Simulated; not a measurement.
# Optical spectrum of Te2Pt, level by level, part 2 of 2

Aim: to see which settings the spectrum of Te2Pt depends on, and what each costs.

DFT, PBE, plane-wave PAW, default files, scalar-relativistic, independent-particle optical response without local fields.

So far. Step 5 (Settings drawn wide): The static polarisability goes from 12.7 to 17.7 Å, the least direct gap goes from 1.04 to 0.755 eV, the onset goes from 1.04 to 0.755 eV and the strongest peak, at 5.18 eV before, now lies at 1.21 eV (another peak of like height takes the lead), at 1.4 times the base run's time.

### Step 8. Functional LDA

Another local or semilocal functional on the same cell shows how much of the result is the choice of functional.

This step: DFT, LDA, plane-wave PAW, default files, scalar-relativistic, independent-particle optical response without local fields.

input.yaml

```yaml
crystal:
  lattice:
    - [4.0235176346, 0.0, 0.0]
    - [-2.0117588173, 3.4844684842, 0.0]
    - [0.0, 0.0, 17.78]
  atoms:
    - { symbol: Pt, position: [0.3333333333, 0.6666666667, 0.5] }
    - { symbol: Te, position: [0.0, 0.0, 0.578206291] }
    - { symbol: Te, position: [0.6666666667, 0.3333333333, 0.421793709] }
kpoints:
  mp_grid: { grid: [8, 8, 1] }
scf:
  occupations: { method: fixed }
hamiltonian:
  xc: lda
  pseudopotentials: { kind: paw }
output:
  optics:
    e_range: [0, 10]
    de: 0.05
    sigma: 0.1
    nscf_kmesh: { grid: [15, 15, 1] }
    bands: { spectra_wanted_up_to: 10 }
```

On the command line:

```
$ dft run input.yaml --threads 4 --pin off --max-ram 8192MiB --backend cpu --events-out ev --progress --plain --runs-dir out
```

Numbers of over 12 decimals in the logs are rounded to 6 here.

Output:

```text
[...]
Crystal: 3 atoms, lattice volume = 249.272 Å³
Basis set: ecut = 420 eV, 4895 PW (Γ)
Bands: 30, of which v1, the nominal top of the filled ones, is band 25 counted from 1 (24 counted from 0)
[...]
k-points: 10 of 64
[...]
SCF 1 converged in 10 iterations: F = -25900.153152 eV  dr2 = 1.64e-12
[...]
SCF converged after 10 iterations
Free energy (F): -25900.153152 eV
[...]
Fermi energy:    0.270067 eV
[...]
(head of the table of spectra)
# eps_inf(xx yy zz) = 10.574985 10.574985 4.219908
# eps_inf_bands = all
# eps_inf_summed_bands(xx yy zz) = 10.492857 10.492857 4.134415
# eps_inf_completed(xx yy zz) = 10.574985 10.574985 4.219908
# k_sum = mesh_cells
# eps2_relative_error = 0.0015
# eps_inf_relative_error = 0.0038
# f_sum_n_eff(xx yy zz) = 21.705813 21.705813 21.335948 of n_electrons = 50.000000
# f_sum_n_eff_momentum_only(xx yy zz) = 15.290242 15.290242 15.027806
# n_bands = 55
# n_bands_set_by = photon_energy
# valid_up_to_ev = 14.671551
# evaluated_top_ev = 115.900000
# all_electron_strengths = true
# band_completion = completed
# lanczos_steps = 10
# wanted_up_to_ev = 10.000000
# change_inside_cells = 0.0008 (estimated)
```

It took 19 s on 4 threads of Intel Xeon 6975P-C (Granite Rapids), shared host; peak memory 1.2 GiB.

This step gave:

- static polarisability along x: 13.55 Å
- onset (0.5 % absorbance, or the direct gap if higher): 0.9860 eV
- strongest absorbance peak: 5.105 eV
- peak absorbance: 19.43 %
- least direct gap on the mesh: 0.9860 eV
- spectra valid up to: 14.67 eV
- program's estimate of the k-sum error in Im epsilon: 0.15 %
- electrons in the f-sum: 21.71

The absorbance of the free sheet has structure finer than the step of the table below, so its rows give means over 0.25 eV, whole bins alone (the curve runs from 0 to 10 eV). Peaks (eV: height): base run 1.400: 18.6, 2.300: 13.7, 3.450: 12.6, 4.700: 17.2, 5.200: 20.4; functional LDA 1.350: 18.9, 2.300: 13.9, 3.400: 12.7, 4.650: 18.0, 5.100: 19.4.

The runs together. Absorbance of the free sheet against photon energy; means over each step:

```
photon energy (eV)  base run (%)  functional LDA (%)
              0.50             0                   0
              0.75        0.0270               0.162
              1.00          4.43                6.83
              1.25          14.6                16.2
              1.50          16.1                15.2
              1.75          12.6                12.1
              2.00          10.5                10.0
              2.25          12.5                12.7
              2.50          12.1                12.4
              2.75          11.2                10.4
              3.00          8.11                8.06
              3.25          9.50                10.2
              3.50          10.3                9.15
              3.75          5.52                5.43
              4.00          4.93                5.26
              4.25          5.35                6.85
              4.50          10.4                12.9
              4.75          15.7                16.1
              5.00          16.3                17.0
              5.25          18.8                17.4
              5.50          14.9                14.2
              5.75          12.8                12.6
              6.00          12.1                11.3
              6.25          8.71                8.29
              6.50          6.66                6.24
              6.75          5.46                5.30
              7.00          6.17                5.53
              7.25          5.22                5.18
              7.50          4.86                4.93
              7.75          4.61                4.68
              8.00          5.49                5.76
              8.25          6.76                7.04
              8.50          7.85                7.88
              8.75          8.34                7.89
              9.00          7.79                7.57
              9.25          7.94                7.87
              9.50          9.04                8.75
              9.75          9.90                9.47
```

The static polarisability goes from 12.7 to 13.5 Å, the least direct gap goes from 1.04 to 0.986 eV, the onset goes from 1.04 to 0.986 eV and the strongest peak goes from 5.18 to 5.11 eV, at about the same cost.

### Step 9. The ladder

Missteps, static runs and runs along another axis are left out of this table.

Times are for 4 threads of Intel Xeon 6975P-C (Granite Rapids), shared host. Results by setting:

```
no.                        run  static polarisability along x (Å)  strongest absorbance peak (eV)  onset (0.5 % absorbance, or the direct gap if higher) (eV)  time  memory (GiB)
  1                   spectrum                              12.66                           5.177                                                       1.040  20 s           1.2
  2        coarser mesh, 9×9×1                              12.66                           5.176                                                       1.058  12 s           1.1
  3        settings drawn wide                              17.70                           1.209                                                      0.7548  28 s           1.2
  4  uniaxial strain, x -4.0 %                              11.34                           5.277                                                       1.080  37 s           1.5
  5             functional LDA                              13.55                           5.105                                                      0.9860  19 s           1.2
```

### Step 10. Outcome

* static polarisability along x: 12.7 Å
* onset (0.5 % absorbance, or the direct gap if higher): 1.04 eV
* strongest absorbance peak: 5.18 eV
* peak absorbance: 20.5 %

The static polarisability, missteps apart, moves most in “settings drawn wide” (+40 %), “uniaxial strain, x -4.0 %” (-10 %) and “functional LDA” (+7 %). It changes by under 1 % in “coarser mesh, 9×9×1”. Lines 0.1 eV wide carry a tail of absorption under the direct gap, past the threshold already at 0.91 eV. Across the runs of step 9 the static polarisability along x runs from 11.3 Å (uniaxial strain, x -4.0 %) to 17.7 Å (settings drawn wide), while the wall time spans a factor of 2.9. Excitons and phonon-assisted transitions are missing, and so are local fields; PBE gaps are as a rule too small, which pulls the onset down and the polarisability up. In the base run ε includes the program's bounded estimate of what the bands above those summed add. Spin-orbit coupling is left out although heavy atoms are present. In the base run the cell is 17.8 Å high, and the in-plane polarisability is (ε − 1) times that height over 4π; a run in another cell uses its own height.

[Logs are printed without paths, hosts, clocks, repeated set-up lines and the standing remarks that a program may print on its own settings, such as how far it seeks lower states.]

[Hosts, paths, dates, database ids (printed as entryN), source tags and the programs' standing remarks are cut or masked in the printed files.]
